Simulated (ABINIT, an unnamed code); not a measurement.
# How the form of the self-energy moves the gap of Cu2WS4 (P-42m), part 2 of 2

Aim: compare treatments of exchange, screening and correlation for the gap of Cu2WS4 (P-42m).

ABINIT 10.8.3; LDA and many-body steps on it, plane waves. Known limits of the many-body steps: not at the basis limit; d shell near the gap, gap tends to lie low; no spin-orbit coupling; coarse k mesh.

So far. Step 5 (G0W0, Engel-Farid plasmon pole): Against G0W0 in ABINIT (2×2×2 mesh, 172 bands, screening to 141.5 eV, Godby-Needs plasmon pole), the gap moves by +0.034 eV. Step 6 (G0W0, Hybertsen-Louie plasmon pole): Against G0W0 in ABINIT (2×2×2 mesh, 172 bands, screening to 141.5 eV, Godby-Needs plasmon pole), the gap moves by +0.265 eV.

In doubt: a PseudoDojo file used here is known to give poor structures and forces, which bears on pressures, cells, forces and phonons.

### 7. One-shot Hartree-Fock

This step: one-shot Hartree-Fock on LDA, plane waves, norm-conserving pseudopotentials.

Input file run.abi:

```
acell 3*1.0 Angstrom
rprim 
  5.414008660000 0.000000000000 0.000000000000
  0.000000000000 5.414008660000 0.000000000000
  0.000000000000 0.000000000000 5.483928590000
ntypat 3
znucl 29 74 16
natom 7
typat 1 1 2 3 3 3 3
xred 
  0.000000000000 0.500000000000 0.000000000000
  0.500000000000 0.000000000000 0.000000000000
  0.000000000000 0.000000000000 0.000000000000
  0.238152940000 0.761847060000 0.235190380000
  0.761847060000 0.761847060000 0.764809620000
  0.238152940000 0.238152940000 0.764809620000
  0.761847060000 0.238152940000 0.235190380000
pp_dirpath "pseudos"
pseudos "Cu.upf, W.upf, S.upf"
ecut 38
ngkpt 2 2 2
nshiftk 1
shiftk 0 0 0
kptopt 1
chksymbreak 0
istwfk *1
occopt 1
irdwfk 1
optdriver 4
nband 42
gwcalctyp 5
ecutsigx 38
symsigma 1
nkptgw 3
kptgw 
  0.5000000000 0.5000000000 0.5000000000
  0.5000000000 0.0000000000 0.0000000000
  0.0000000000 0.0000000000 0.0000000000
bdgw 
  36 40
  37 40
  36 40
ixc_sigma 40
fftgw 31
indata_prefix "in"
outdata_prefix "out"
tmpdata_prefix "tmp"
```

Run with:

```
> OMP_NUM_THREADS=1 mpirun -n 4 abinit run.abi > log
```

Numbers of over 12 decimals in the logs are rounded to 6 here.

The program printed:

```text
.Version 10.8.3 of ABINIT. v10.8.2 released Aug 2026.

 Symmetries : space group P-4 2 m (#111); Bravais tP (primitive tetrag.)
[... echo of the input left out ...]
== DATASET  1 ==================================================================
-   mpi_nproc: 4, omp_nthreads: 1 (-1 if OMP is not activated)

--- !DatasetInfo
iteration_state: {dtset: 1, }
dimensions: {natom: 7, nkpt: 6, mband: 42, nsppol: 1, nspinor: 1, nspden: 1, mpw: 12168, }
cutoff_energies: {ecut:  38.0, pawecutdg:  -1.0, }
[...]
Band     E0 <VxcDFT>   SigX SigC(E0)      Z dSigC/dE  Sig(E)    E-E0       E
[...]
39   5.063 -17.274 -12.934   0.000   1.000   0.000 -12.934   4.340   9.404
       40   5.239 -19.478 -15.276   0.000   1.000   0.000 -15.276   4.202   9.441

== END DATASET(S) ==============================================================
================================================================================

 -outvars: echo values of variables after computation  --------
           etotal      0.0000000000E+00
            nband          42
             nkpt           6
          spgroup         111
 [... the other variables as echoed above ...]

 Calculation completed.
```

Numbers from this step:

| Property | Result |
| --- | --- |
| quasiparticle gap on the points computed | 9.06 eV |
| starting gap on the mesh | 1.373 eV |
| k of the valence top | 0.5, 0.5, 0.5 |
| k of the conduction bottom | 0.5, 0, 0 |
| least direct quasiparticle gap on the computed points | 9.522 eV |

Against G0W0 in ABINIT (2×2×2 mesh, 172 bands, screening to 141.5 eV, Godby-Needs plasmon pole), the gap moves by +6.344 eV.

### 8. Screening, 2×2×2 mesh, 172 bands, screening to 141.5 eV

This step: RPA screening on LDA, plane waves, norm-conserving pseudopotentials.

Edit run.abi of step 7 so:

```diff
@@ -28,18 +28,14 @@
 irdwfk 1
-optdriver 4
-nband 42
-gwcalctyp 5
-ecutsigx 38
-symsigma 1
-nkptgw 3
-kptgw 
-  0.5000000000 0.5000000000 0.5000000000
-  0.5000000000 0.0000000000 0.0000000000
-  0.0000000000 0.0000000000 0.0000000000
-bdgw 
-  36 40
-  37 40
-  36 40
-ixc_sigma 40
-fftgw 31
+optdriver 3
+nband 172
+ecuteps 5.2
+inclvkb 2
+awtr 1
+symchi 1
+gwcalctyp 2
+nfreqre 16
+freqremax 40 eV
+nfreqim 8
+spmeth 1
+nomegasf 120
 indata_prefix "in"
```

The program printed:

```text
.Version 10.8.3 of ABINIT. v10.8.2 released Aug 2026.

 Symmetries : space group P-4 2 m (#111); Bravais tP (primitive tetrag.)
[... echo of the input left out ...]
== DATASET  1 ==================================================================
-   mpi_nproc: 4, omp_nthreads: 1 (-1 if OMP is not activated)

--- !DatasetInfo
iteration_state: {dtset: 1, }
dimensions: {natom: 7, nkpt: 6, mband: 172, nsppol: 1, nspinor: 1, nspden: 1, mpw: 12168, }
cutoff_energies: {ecut:  38.0, pawecutdg:  -1.0, }
electrons: {nelect:   7.60000000E+01, charge:   0.00000000E+00, occopt:   1.00000000E+00, tsmear:   1.00000000E-02, }

 SCREENING: Calculation of the susceptibility and dielectric matrices

 Based on a program developped by R.W. Godby, V. Olevano, G. Onida, and L. Reining.
 Incorporated in ABINIT by V. Olevano, G.-M. Rignanese, and M. Torrent.
.Using double precision arithmetic ; gwpc =  8

[... cell and pseudopotentials left out ...]
--------------------------------------------------------------------------------

 ==== K-mesh for the wavefunctions ====
 Number of points in the irreducible wedge :     6
[... list of points left out ...]
 Together with  8 symmetry operations and time-reversal symmetry
 yields     8 points in the full Brillouin Zone.

 ==== Q-mesh for the screening function ====
 Number of points in the irreducible wedge :     6
[... list of points left out ...]
 Together with  8 symmetry operations and time-reversal symmetry
 yields     8 points in the full Brillouin Zone.

 setmesh: FFT mesh size selected  =    40x   40x   40
          total number of points  =        64000

 vcoul_init : cutoff-mode = AUXILIARY_FUNCTION
 q-points for optical limit:   1
     1)      0.000010    0.000020    0.000030

- screening: taking advantage of time-reversal symmetry
- Maximum band index for partially occupied states nbvw = 38
- Remaining bands to be divided among processors   nbcw = 134
- Number of bands treated by each node ~33

 Number of electrons calculated from density =   76.0000; Expected =   76.0000
 average of density, n =  0.070063
 r_s =    1.5048
 omega_plasma =   25.5328 [eV]

 calculating chi0 at frequencies [eV] :
  1    0.000000E+00    0.000000E+00
  2    2.666667E+00    0.000000E+00
  3    5.333333E+00    0.000000E+00
[...]
23    0.000000E+00    6.502772E+01
 24    0.000000E+00    9.155974E+01

--------------------------------------------------------------------------------
  q-point number  1        q = ( 0.000000, 0.000000, 0.000000) [r.l.u.]
--------------------------------------------------------------------------------
[... chi0 elements left out ...]
  [... further frequencies ...]

 No. of calculated frequencies >  15, stop printing
 For q-point:  0.000010 0.000020 0.000030
  dielectric constant =   5.0770
  dielectric constant without local fields =   7.6802

  Average fulfillment of the sum rule on Im[epsilon] for q-point    1 :     45.90  [%]
[... wings left out ...]
  q-point number  2        q = ( 0.500000, 0.000000, 0.000000) [r.l.u.]
--------------------------------------------------------------------------------
[... chi0 elements left out ...]
  [... further frequencies ...]

 No. of calculated frequencies >  15, stop printing
  Average fulfillment of the sum rule on Im[epsilon] for q-point    2 :     50.32  [%]

 [... 4 further q-points ...]
```

This step gave:

| Quantity | Value |
| --- | --- |
| ε∞ with local fields, on this mesh, along the program's q direction | 5.077 |
| the same without local fields | 7.680 |
| plasma frequency | 25.53 eV |
| plane waves in the screening matrix | 619 |

### 9. G0W0, contour deformation

This step: G0W0 on LDA, plane waves, norm-conserving pseudopotentials.

Edit run.abi of step 8 so:

```diff
@@ -28,14 +28,19 @@
 irdwfk 1
-optdriver 3
+optdriver 4
 nband 172
+gwcalctyp 2
+ecutsigx 38
+symsigma 1
+nkptgw 3
+kptgw 
+  0.5000000000 0.5000000000 0.5000000000
+  0.5000000000 0.0000000000 0.0000000000
+  0.0000000000 0.0000000000 0.0000000000
+bdgw 
+  36 40
+  37 40
+  36 40
 ecuteps 5.2
-inclvkb 2
-awtr 1
-symchi 1
-gwcalctyp 2
-nfreqre 16
-freqremax 40 eV
-nfreqim 8
-spmeth 1
-nomegasf 120
+irdscr 1
+gwmem 01
 indata_prefix "in"
```

The program printed:

```text
.Version 10.8.3 of ABINIT. v10.8.2 released Aug 2026.

 Symmetries : space group P-4 2 m (#111); Bravais tP (primitive tetrag.)
[... echo of the input left out ...]
== DATASET  1 ==================================================================
-   mpi_nproc: 4, omp_nthreads: 1 (-1 if OMP is not activated)

--- !DatasetInfo
iteration_state: {dtset: 1, }
dimensions: {natom: 7, nkpt: 6, mband: 172, nsppol: 1, nspinor: 1, nspden: 1, mpw: 12168, }
cutoff_energies: {ecut:  38.0, pawecutdg:  -1.0, }
[...]
Band     E0 <VxcDFT>   SigX SigC(E0)      Z dSigC/dE  Sig(E)    E-E0       E
[...]
40   5.239 -19.478 -15.276  -2.385   0.728  -0.373 -18.155   1.323   6.562
       40   0.000   0.000   0.000  -0.000   0.000   0.000  -0.000  -0.000  -0.000

== END DATASET(S) ==============================================================
================================================================================

 -outvars: echo values of variables after computation  --------
           etotal      0.0000000000E+00
            nband         172
             nkpt           6
          spgroup         111
 [... the other variables as echoed above ...]

 Calculation completed.
```

Numbers from this step:

| Quantity | Value |
| --- | --- |
| G0W0 gap on the points computed | 2.649 eV |
| starting gap on the mesh | 1.373 eV |
| k of the valence top | 0.5, 0.5, 0.5 |
| k of the conduction bottom | 0.5, 0, 0 |
| least direct G0W0 gap on the computed points | 3.070 eV |

Against G0W0 in ABINIT (2×2×2 mesh, 172 bands, screening to 141.5 eV, Godby-Needs plasmon pole), the gap moves by −0.067 eV.

### 10. Side by side

| run | mesh | bands | screening cutoff (eV) | DFT gap (eV) | gap on the mesh (eV) | direct (eV) | ε∞ used |
| --- | --- | --- | --- | --- | --- | --- | --- |
| G0W0, Godby-Needs plasmon pole | 2×2×2 | 172 | 141.5 | 1.373 | 2.716 | 3.164 | 4.94 |
| G0W0, Engel-Farid plasmon pole | 2×2×2 | 172 | 141.5 | 1.373 | 2.750 | 3.230 | 4.94 |
| G0W0, Hybertsen-Louie plasmon pole | 2×2×2 | 172 | 141.5 | 1.373 | 2.981 | 3.443 | 4.94 |
| one-shot Hartree-Fock | 2×2×2 | - | - | 1.373 | 9.060 | 9.522 | - |
| G0W0, contour deformation | 2×2×2 | 172 | 141.5 | 1.373 | 2.649 | 3.070 | 5.08 |

### 11. Outcome

* G0W0, Godby-Needs plasmon pole: 2.716 eV
* G0W0, Engel-Farid plasmon pole: 2.750 eV
* G0W0, Hybertsen-Louie plasmon pole: 2.981 eV
* one-shot Hartree-Fock: 9.060 eV
* G0W0, contour deformation: 2.649 eV
* known limits: not at the basis limit; d shell near the gap, gap tends to lie low; no spin-orbit coupling; coarse k mesh

**Reading.** G0W0, Engel-Farid plasmon pole: +0.034 eV against G0W0, Godby-Needs plasmon pole. G0W0, Hybertsen-Louie plasmon pole: +0.265 eV against G0W0, Godby-Needs plasmon pole. One-shot Hartree-Fock: +6.344 eV against G0W0, Godby-Needs plasmon pole. G0W0, contour deformation: −0.067 eV against G0W0, Godby-Needs plasmon pole. Bare exchange alone opens the gap to 9.06 eV; against G0W0, correlation takes back 6.34 eV. Bands and cutoff are finite, so the gap is not at the basis limit. The miss can reach some tenths of an eV and take either sign; the mesh is an error of its own. In the G0W0 runs levels were corrected at 3 k points alone, so a gap called «on the mesh» is the least over those, and an edge elsewhere would be missed. The 2×2×2 mesh is coarse for this cell, which bears on the long-range parts of exchange and screening. A d shell, filled or nearly so, lies near the gap. One-shot GW converges very slowly in bands there, not always from below, and on a semilocal start the gap tends to come out low; starts rich in exact exchange can overshoot instead. The many-body steps are scalar-relativistic: spin-orbit coupling is not in them.

[Paths, hosts, dates, memory and timing lines, banners, echoed tables and standing remarks are left out of the program output.]

[Logs are printed without paths, hosts, clocks, repeated set-up lines and the standing remarks that a program may print on its own settings, such as how far it seeks lower states.]

[Runs of the session that timed out or met a known fault of the program may be left out.]

[Hosts, paths, dates, database ids (printed as entryN), source tags and the programs' standing remarks are cut or masked in the printed files.]

[G0W0 gaps are taken among the corrected bands and points alone; a level outside them can change the order at an edge.]

[Where the unnamed code stands beside ABINIT at settings called matched, ABINIT's density can come from a denser mesh and the files from another edition; pairs whose starting gaps differed by over 0.03 eV were left out, so agreement reads better than it is.]
